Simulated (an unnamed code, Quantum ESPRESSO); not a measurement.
# The work function of Rh(111), 5 layers, one monolayer of Cu on top sites, level by level, part 5 of 8

How much energy does it take to lift an electron out of Rh(111), 5 layers, one monolayer of Cu on top sites, and how far do the settings matter?

Quantum ESPRESSO 7.5; plane-wave DFT, PBE, GBRV ultrasoft pseudopotentials; geometry and cross-check by the unnamed code with PAW datasets.

So far. Step 6 (Self-consistent run: open boundaries by the effective …): The run needed 22 iterations to bring the estimated error under 1e-07 Ry; the largest force on any atom, held or free, is 0.14 eV/Å. Step 7 (Self-consistent run, with startingpot = atomic): The message is a late symptom: the SCF loop had diverged, with an estimated accuracy of 2.85e+04 Ry in its last cycle.

**9. Self-consistent run: vdW-DF-cx, GBRV ultrasoft**

Level of this step: plane-wave DFT, vdW-DF-cx, GBRV ultrasoft pseudopotentials made under PBE (Quantum ESPRESSO).

The run with open boundaries is repeated, now from the density of the periodic run.

Next, another level on the same atoms.

Input file gbrv-vdw-df-cx.in:

```
&control
  prefix = 'gbrv-vdw-df-cx'
  outdir = './out'
  pseudo_dir = './pseudo'
  calculation = 'scf'
  tprnfor = .true.
/
&system
  ibrav = 0
  nat = 6
  ntyp = 2
  ecutwfc = 40
  ecutrho = 200
  input_dft = 'vdw-df-cx'
  occupations = 'smearing'
  smearing = 'mv'
  degauss = 0.02
  assume_isolated = 'esm'
  esm_bc = 'bc1'
/
&electrons
  conv_thr = 1e-07
  mixing_beta = 0.4
  electron_maxstep = 120
  mixing_mode = 'local-TF'
  startingpot = 'file'
/
ATOMIC_SPECIES
  Rh  102.9055  rh_pbe_v1.4.uspp.F.UPF
  Cu  63.5460  cu_pbe_v1.2.uspp.F.UPF
CELL_PARAMETERS angstrom
  2.68700576847903 -0.00000000002887 0.00000000000000
  1.34350288426451 2.32701525560373 0.00000000000000
  0.00000000000000 0.00000000000000 27.77572409170000
ATOMIC_POSITIONS crystal
  Rh  0.666666666667 0.666666666667 -0.203193529414
  Rh  0.000000000000 0.000000000000 -0.124206172814
  Rh  0.333333333333 0.333333333333 -0.045218816214
  Rh  0.666666666667 0.666666666667 0.035115330321
  Rh  0.000000000000 0.000000000000 0.113697901234
  Cu  -0.000000000000 0.000000000000 0.203193529414
K_POINTS automatic
  12 12 1 0 0 0
```

The run is started by

```bash
$ cp -r out/gbrv-vdw-df-cx.pre.save out/gbrv-vdw-df-cx.save
$ OMP_NUM_THREADS=1 mpirun -n 4 pw.x -nk 4 -in gbrv-vdw-df-cx.in > gbrv-vdw-df-cx.out
```

Output:

```text
[banner, memory and clock lines left out]
Program PWSCF v.7.5 starts
[citation notice left out]

[...]
Message from routine setup:
[...]
bravais-lattice index     =            0
     lattice parameter (alat)  =       5.0777  a.u.
     unit-cell volume          =    1172.0060 (a.u.)^3
     number of atoms/cell      =            6
     number of atomic types    =            2
     number of electrons       =        94.00
     number of Kohn-Sham states=           56
     kinetic-energy cutoff     =      40.0000  Ry
     charge density cutoff     =     200.0000  Ry
     scf convergence threshold =      1.0E-07
     mixing beta               =       0.4000
     number of iterations used =            8  local-TF  mixing
     Exchange-correlation= VDW-DF-CX
                           (   1   4  27   0   1   0   0)

     Effective Screening Medium Method
     Boundary Conditions: Vacuum-Slab-Vacuum
     total charge in unit cell        =   0.0000
     grid points for fit at edges     =        4

[...]
PseudoPot. # 1 for Rh read from file:
     ./pseudo/rh_pbe_v1.4.uspp.F.UPF
     Pseudo is Ultrasoft + core correction, Zval = 15.0
     Generated by new atomic code, or converted to UPF format
     Using radial grid of  969 points,  7 beta functions with:
                l(1) =   0
                l(2) =   0
                l(3) =   1
                l(4) =   1
                l(5) =   2
                l(6) =   2
                l(7) =   2
     Q(r) pseudized with  8 coefficients,  rinner =    1.200   1.200   1.200
                                                       1.200   1.200

     PseudoPot. # 2 for Cu read from file:
     ./pseudo/cu_pbe_v1.2.uspp.F.UPF
     Pseudo is Ultrasoft + core correction, Zval = 19.0
     Generated by new atomic code, or converted to UPF format
     Using radial grid of  867 points,  6 beta functions with:
                l(1) =   0
                l(2) =   0
                l(3) =   1
                l(4) =   1
                l(5) =   2
                l(6) =   2
     Q(r) pseudized with  8 coefficients,  rinner =    1.150   1.150   1.150
                                                       1.150   1.150

     atomic species   valence    mass     pseudopotential
     Rh               15.00   102.90550     Rh( 1.00)
     Cu               19.00    63.54600     Cu( 1.00)

      6 Sym. Ops. (no inversion) found

[...]
number of k points=    19  Marzari-Vanderbilt smearing, width (Ry)=  0.0200
[...]
Dense  grid:    56109 G-vectors     FFT dimensions: (  24,  24, 240)

     Smooth grid:    39961 G-vectors     FFT dimensions: (  24,  24, 216)

     The initial density is read from file :
     ./out/gbrv-vdw-df-cx.save/charge-density

     negative rho (up, down):  3.015E-01 0.000E+00

     %%%%%%%%%%%%%%%%%%%%%%%%%%%%%%%%%%%%%%%%%%%%%%%%%%%%%%%%%%%%%%%%%%%%%%%%
     %                                                                      %
     % You are using vdW-DF, which was implemented by the Thonhauser group. %
     % possible and the two reviews that describe the various versions:     %
     %                                                                      %
     %                                                                      %
     % If you are calculating stress with vdW-DF, please also cite:         %
     %                                                                      %
     %                                                                      %
     %%%%%%%%%%%%%%%%%%%%%%%%%%%%%%%%%%%%%%%%%%%%%%%%%%%%%%%%%%%%%%%%%%%%%%%%

     %%%%%%%%%%%%%%%%%%%%%%%%%%%%%%%%%%%%%%%%%%%%%%%%%%%%%%%%%%%%%%%%%%%%%%%%
     %                                                                      %
     %  vdW-DF NEWS:                                                        %
     %                                                                      %
     %  * vdW-DF3 is now available. DOI: 10.1021/acs.jctc.0c00471           %
     %    use with input_dft = 'vdW-DF3-opt1' or 'vdW-DF3-opt2'             %
     %                                                                      %
     %  * Unscreened and range-separated hybrid vdW-DF-cx functionals       %
     %    DOI: 10.1063/1.4986522 and 10.1088/1361-648X/ac2ad2               %
     %    use with input_dft = 'vdW-DF-cx0'    and 'vdW-DF-ahcx'            %
     %  * Unscreened and range-separated hybrid vdW-DF2-b86r functionals    %
     %    DOI: 10.1063/1.4986522 and DOI: 10.1103/PhysRevX.12.041003        %
     %    use with input_dft = 'vdW-DF2-br0' and 'vdW-DF2-ahbr'             %
     %                                                                      %
     %%%%%%%%%%%%%%%%%%%%%%%%%%%%%%%%%%%%%%%%%%%%%%%%%%%%%%%%%%%%%%%%%%%%%%%%

     Starting wfcs are   73 randomized atomic wfcs

     Self-consistent Calculation

     iteration #  1     ecut=    40.00 Ry     beta= 0.40
     Davidson diagonalization with overlap
     c_bands:  3 eigenvalues not converged
     c_bands:  1 eigenvalues not converged
     c_bands:  1 eigenvalues not converged
     c_bands:  1 eigenvalues not converged
     ethr =  1.00E-05,  avg # of iterations = 36.0

     negative rho (up, down):  3.016E-01 0.000E+00

     total energy              =   -1258.96882145 Ry
     estimated scf accuracy    <       0.54607315 Ry

     iteration #  2     ecut=    40.00 Ry     beta= 0.40
[...]
negative rho (up, down):  3.016E-01 0.000E+00

[...]
total energy              =   -1258.97259867 Ry
     estimated scf accuracy    <       0.35364552 Ry

     iteration #  3     ecut=    40.00 Ry     beta= 0.40
[...]
negative rho (up, down):  3.017E-01 0.000E+00

[...]
total energy              =   -1258.97489942 Ry
     estimated scf accuracy    <       0.01357562 Ry

     iteration #  4     ecut=    40.00 Ry     beta= 0.40
[...]
negative rho (up, down):  3.017E-01 0.000E+00

[...]
total energy              =   -1258.97509390 Ry
     estimated scf accuracy    <       0.00025613 Ry

     iteration #  5     ecut=    40.00 Ry     beta= 0.40
[...]
c_bands:  1 eigenvalues not converged
     c_bands:  1 eigenvalues not converged
     c_bands:  1 eigenvalues not converged
[...]
negative rho (up, down):  3.017E-01 0.000E+00

[...]
total energy              =   -1258.97534584 Ry
     estimated scf accuracy    <       0.00057509 Ry

     iteration #  6     ecut=    40.00 Ry     beta= 0.40
[...]
negative rho (up, down):  3.016E-01 0.000E+00

[...]
total energy              =   -1258.97535885 Ry
     estimated scf accuracy    <       0.00226841 Ry

[...]
iteration # 14     ecut=    40.00 Ry     beta= 0.40
[...]
negative rho (up, down):  3.015E-01 0.000E+00

[...]
total energy              =   -1258.97540928 Ry
     estimated scf accuracy    <       0.00000211 Ry

     iteration # 15     ecut=    40.00 Ry     beta= 0.40
[...]
negative rho (up, down):  3.015E-01 0.000E+00

[...]
total energy              =   -1258.97540911 Ry
     estimated scf accuracy    <       0.00000121 Ry

     iteration # 16     ecut=    40.00 Ry     beta= 0.40
[...]
negative rho (up, down):  3.015E-01 0.000E+00

[...]
total energy              =   -1258.97540861 Ry
     estimated scf accuracy    <       0.00000105 Ry

     iteration # 17     ecut=    40.00 Ry     beta= 0.40
[...]
negative rho (up, down):  3.015E-01 0.000E+00

[...]
End of self-consistent calculation

          k = 0.0000 0.0000 0.0000 (  4977 PWs)   bands (ev):

  -116.9149 -74.3761 -74.3105 -74.3105 -52.0205 -51.8270 -51.5427 -51.4548
   -51.4548 -51.4351 -51.4351 -51.3601 -51.3601 -51.2293 -51.1128 -51.1128
   -51.1051 -51.0379 -51.0379 -12.7240 -11.9960 -11.2758 -11.0921 -10.7569
   -10.3537  -8.5180  -8.2879  -8.1108  -8.1108  -8.0750  -7.9663  -7.9663
    -7.9107  -7.9107  -7.5882  -7.5882  -7.4864  -7.4864  -7.3115  -7.2527
    -7.2527  -6.7334  -6.7334  -6.2400  -6.0577  -6.0577  -5.9564  -5.9564
    -5.5093  -5.5093  -5.0546  -4.9248  -4.9248  -4.5794  -4.5794  -4.2474

          k = 0.0000 0.0962 0.0000 (  4925 PWs)   bands (ev):

  -116.9146 -74.3758 -74.3135 -74.3113 -52.0077 -51.8224 -51.5588 -51.4910
   -51.4655 -51.4610 -51.4447 -51.3988 -51.3679 -51.2263 -51.1496 -51.1217
   -51.1027 -51.0745 -51.0469 -12.4809 -11.7658 -11.0558 -10.8845 -10.5376
   -10.1696  -8.5828  -8.4583  -8.2636  -8.1987  -8.0025  -7.9426  -7.9366
    -7.8394  -7.7298  -7.6492  -7.6026  -7.4363  -7.4354  -7.3172  -7.2925
    -7.1857  -6.9030  -6.7496  -6.6902  -6.2539  -6.2383  -5.9106  -5.8955
    -5.6543  -5.4988  -5.4129  -4.9374  -4.9179  -4.5646  -3.9313  -3.0000

[...]
the Fermi energy is    -5.0492 ev

!    total energy              =   -1258.97542781 Ry
     estimated scf accuracy    <       0.00000004 Ry
     smearing contrib. (-TS)   =      -0.00049601 Ry
     internal energy E=F+TS    =   -1258.97493180 Ry

     The total energy is F=E-TS. E is the sum of the following terms:
     one-electron contribution =   42302.53779687 Ry
     hartree contribution      =  -21158.87200118 Ry
     xc contribution           =    -187.46379646 Ry
     ewald contribution        =  -22215.17693103 Ry

     convergence has been achieved in  17 iterations

     negative rho (up, down):  3.015E-01 0.000E+00

     Forces acting on atoms (cartesian axes, Ry/au):

     atom    1 type  1   force =     0.00000000    0.00000000    0.01503863
     atom    2 type  1   force =    -0.00000000   -0.00000000   -0.00541491
     atom    3 type  1   force =     0.00000000    0.00000000    0.00270699
     atom    4 type  1   force =    -0.00000000   -0.00000000    0.00090771
     atom    5 type  1   force =     0.00000000    0.00000000   -0.00471704
     atom    6 type  2   force =     0.00000000    0.00000000   -0.01012554

     Total force =     0.019708     Total SCF correction =     0.001859

[...]
```

Read from the output:

| Quantity | Value |
| --- | --- |
| free energy | -17129.2333 eV |
| Fermi energy | -5.049 eV |
| vacuum line at the lower end of the cell, over the Fermi level | 5.351 eV |
| vacuum line at the upper end of the cell, over the Fermi level | 4.748 eV |

The potential energy, planar mean oscillates, so the rows of the table below give means over windows of 2.2 Å about each position, cut where the curve ends. Its maxima inside the range that stand out by 2 % of the span (Å: eV): -4.5: -0.516, -2.3: -0.712, -0.1: -0.344, 2.1: -0.650, 4.5: 2.30. Its minima: -5.7: -18.9, -3.5: -19.1, -1.3: -19.1, 0.9: -19.0, 3.1: -18.9, 5.7: -21.3.

Electrostatic potential energy of an electron; zero at the Fermi level. The potential energy, planar mean by z; means over each step:

```
 z (Å)  potential energy, planar mean (eV)
-12.79                                5.35
-10.59                                5.35
 -8.39                                5.20
 -6.19                               -7.55
 -3.99                               -9.79
 -1.79                               -9.85
  0.41                               -9.64
  2.61                               -9.77
  4.81                               -6.52
  7.01                                1.05
  9.21                                4.73
 11.41                                4.75
 13.61                                4.75
```

The upper face goes from 4.578 eV (PBE, GBRV) to 4.748 eV, a change of +0.170 eV.

**10. Self-consistent run, with startingpot = atomic**

Level of this step: plane-wave DFT, revPBE, GBRV ultrasoft pseudopotentials made under PBE (Quantum ESPRESSO 7.5). input_dft overrides the functional of the files.

gbrv-revpbe.try.in, as its differences from the input of step 9:

```diff
@@ -1,3 +1,3 @@
 &control
-  prefix = 'gbrv-vdw-df-cx'
+  prefix = 'gbrv-revpbe'
   outdir = './out'
@@ -13,3 +13,3 @@
   ecutrho = 200
-  input_dft = 'vdw-df-cx'
+  input_dft = 'revpbe'
   occupations = 'smearing'
@@ -25,3 +25,2 @@
   mixing_mode = 'local-TF'
-  startingpot = 'file'
 /
```

The run is started by

```bash
$ OMP_NUM_THREADS=1 mpirun -n 4 pw.x -nk 4 -in gbrv-revpbe.try.in > gbrv-revpbe.try.out
```

Output:

```text
[banner, memory and clock lines left out]
Program PWSCF v.7.5 starts

          URL

     IMPORTANT: XC functional enforced from input :
     Exchange-correlation= REVPBE
                           (   1   4   4   4   0   0   0)
     Any further DFT definition will be discarded
     Please, verify this is what you really want

     Message from routine setup:
     using ibrav=0 with symmetry is DISCOURAGED, use correct ibrav instead

     G-vector sticks info

     bravais-lattice index     =            0
     lattice parameter (alat)  =       5.0777  a.u.
     unit-cell volume          =    1172.0060 (a.u.)^3
     number of atoms/cell      =            6
     number of atomic types    =            2
     number of electrons       =        94.00
     number of Kohn-Sham states=           56
     kinetic-energy cutoff     =      40.0000  Ry
     charge density cutoff     =     200.0000  Ry
     scf convergence threshold =      1.0E-07
     mixing beta               =       0.4000
     number of iterations used =            8  local-TF  mixing
     Exchange-correlation= REVPBE
                           (   1   4   4   4   0   0   0)

     Effective Screening Medium Method
     Boundary Conditions: Vacuum-Slab-Vacuum
     total charge in unit cell        =   0.0000
     grid points for fit at edges     =        4

     celldm(1)=   5.077705  celldm(2)=   0.000000  celldm(3)=   0.000000
     celldm(4)=   0.000000  celldm(5)=   0.000000  celldm(6)=   0.000000

     crystal axes: (cart. coord. in units of alat)
               a(1) = (   1.000000  -0.000000   0.000000 )
               a(2) = (   0.500000   0.866025   0.000000 )
               a(3) = (   0.000000   0.000000  10.337054 )

     reciprocal axes: (cart. coord. in units 2 pi/alat)
               b(1) = (  1.000000 -0.577350  0.000000 )
               b(2) = (  0.000000  1.154701 -0.000000 )
               b(3) = ( -0.000000  0.000000  0.096739 )

     PseudoPot. # 1 for Rh read from file:
     ./pseudo/rh_pbe_v1.4.uspp.F.UPF
     Pseudo is Ultrasoft + core correction, Zval = 15.0
     Generated by new atomic code, or converted to UPF format
     Using radial grid of  969 points,  7 beta functions with:
                l(1) =   0
                l(2) =   0
                l(3) =   1
                l(4) =   1
                l(5) =   2
                l(6) =   2
                l(7) =   2
     Q(r) pseudized with  8 coefficients,  rinner =    1.200   1.200   1.200
                                                       1.200   1.200

     PseudoPot. # 2 for Cu read from file:
     ./pseudo/cu_pbe_v1.2.uspp.F.UPF
     Pseudo is Ultrasoft + core correction, Zval = 19.0
     Generated by new atomic code, or converted to UPF format
     Using radial grid of  867 points,  6 beta functions with:
                l(1) =   0
                l(2) =   0
                l(3) =   1
[...]
negative rho (up, down):  1.432E+02 0.000E+00

     total energy              =  -13515.65253743 Ry
     estimated scf accuracy    <   48461.84815468 Ry

     iteration # 23     ecut=    40.00 Ry     beta= 0.40
     Davidson diagonalization with overlap
     ethr =  1.00E-02,  avg # of iterations = 14.8

     negative rho (up, down):  1.155E+02 0.000E+00

     total energy              =  -17673.46785243 Ry
     estimated scf accuracy    <   49385.73796050 Ry

     iteration # 24     ecut=    40.00 Ry     beta= 0.40
     Davidson diagonalization with overlap
     c_bands:  5 eigenvalues not converged
     c_bands:  1 eigenvalues not converged
     ethr =  1.00E-02,  avg # of iterations = 18.6

     negative rho (up, down):  1.160E+02 0.000E+00

     total energy              =  -10410.11498216 Ry
     estimated scf accuracy    <   44476.78903210 Ry

     iteration # 25     ecut=    40.00 Ry     beta= 0.40
     Davidson diagonalization with overlap
     c_bands:  1 eigenvalues not converged
     c_bands:  1 eigenvalues not converged
     ethr =  1.00E-02,  avg # of iterations = 18.4

     negative rho (up, down):  5.773E+01 0.000E+00

     total energy              =    6475.87349836 Ry
     estimated scf accuracy    <   46952.38242536 Ry

     iteration # 26     ecut=    40.00 Ry     beta= 0.40
     Davidson diagonalization with overlap
     ethr =  1.00E-02,  avg # of iterations = 52.9

     negative rho (up, down):  7.275E+01 0.000E+00

     total energy              =  -16465.70886365 Ry
     estimated scf accuracy    <   34946.82199871 Ry

     iteration # 27     ecut=    40.00 Ry     beta= 0.40
     Davidson diagonalization with overlap
     c_bands:  1 eigenvalues not converged
     c_bands:  3 eigenvalues not converged
     c_bands:  5 eigenvalues not converged
     ethr =  1.00E-02,  avg # of iterations = 20.0

     negative rho (up, down):  8.375E+01 0.000E+00

     total energy              =  -13464.71513475 Ry
     estimated scf accuracy    <   39811.81416312 Ry

     iteration # 28     ecut=    40.00 Ry     beta= 0.40
     Davidson diagonalization with overlap
     c_bands:  1 eigenvalues not converged
     ethr =  1.00E-02,  avg # of iterations =  8.1

     negative rho (up, down):  7.237E+01 0.000E+00

     total energy              =  -15392.07903354 Ry
     estimated scf accuracy    <   41511.31869679 Ry

     iteration # 29     ecut=    40.00 Ry     beta= 0.40
     Davidson diagonalization with overlap
     ethr =  1.00E-02,  avg # of iterations =  3.8

     negative rho (up, down):  7.880E+01 0.000E+00

     total energy              =   -8413.32978661 Ry
     estimated scf accuracy    <   38992.86573267 Ry

     iteration # 30     ecut=    40.00 Ry     beta= 0.40
     Davidson diagonalization with overlap
     ethr =  1.00E-02,  avg # of iterations =  5.8
     Minimization algorithm failed to find Fermi energy: reverting to bisection
     Possible cause: smearing is larger than the electronic band-gap.

     negative rho (up, down):  2.027E+02 0.000E+00

     total energy              =   61102.70865310 Ry
     estimated scf accuracy    <   38351.08343313 Ry

     iteration # 31     ecut=    40.00 Ry     beta= 0.40
     Davidson diagonalization with overlap

 %%%%%%%%%%%%%%%%%%%%%%%%%%%%%%%%%%%%%%%%%%%%%%%%%%%%%%%%%%%%%%%%%%%%%%%%%%%%%%
     Error in routine c_bands (1):
     too many bands are not converged
 %%%%%%%%%%%%%%%%%%%%%%%%%%%%%%%%%%%%%%%%%%%%%%%%%%%%%%%%%%%%%%%%%%%%%%%%%%%%%%

     stopping ...
[the rest left out]
```

This try failed: “c_bands (1): too many bands are not converged”.

The message: “c_bands (1): too many bands are not converged”. The message is a late symptom: the SCF loop had diverged, with an estimated accuracy of 3.84e+04 Ry in its last cycle.

(Part 5 of 8 ends here.)

[Logs are printed without paths, hosts, clocks, repeated set-up lines and the standing remarks that a program may print on its own settings, such as how far it seeks lower states.]

[Hosts, paths, dates, database ids (printed as entryN), source tags and the programs' standing remarks are cut or masked in the printed files.]

[Maps of the electrostatic potential energy from the unnamed code leave out the sawtooth potential of an applied field or a dipole correction, so their vacuum need not be flat; planar profiles and work functions include it.]
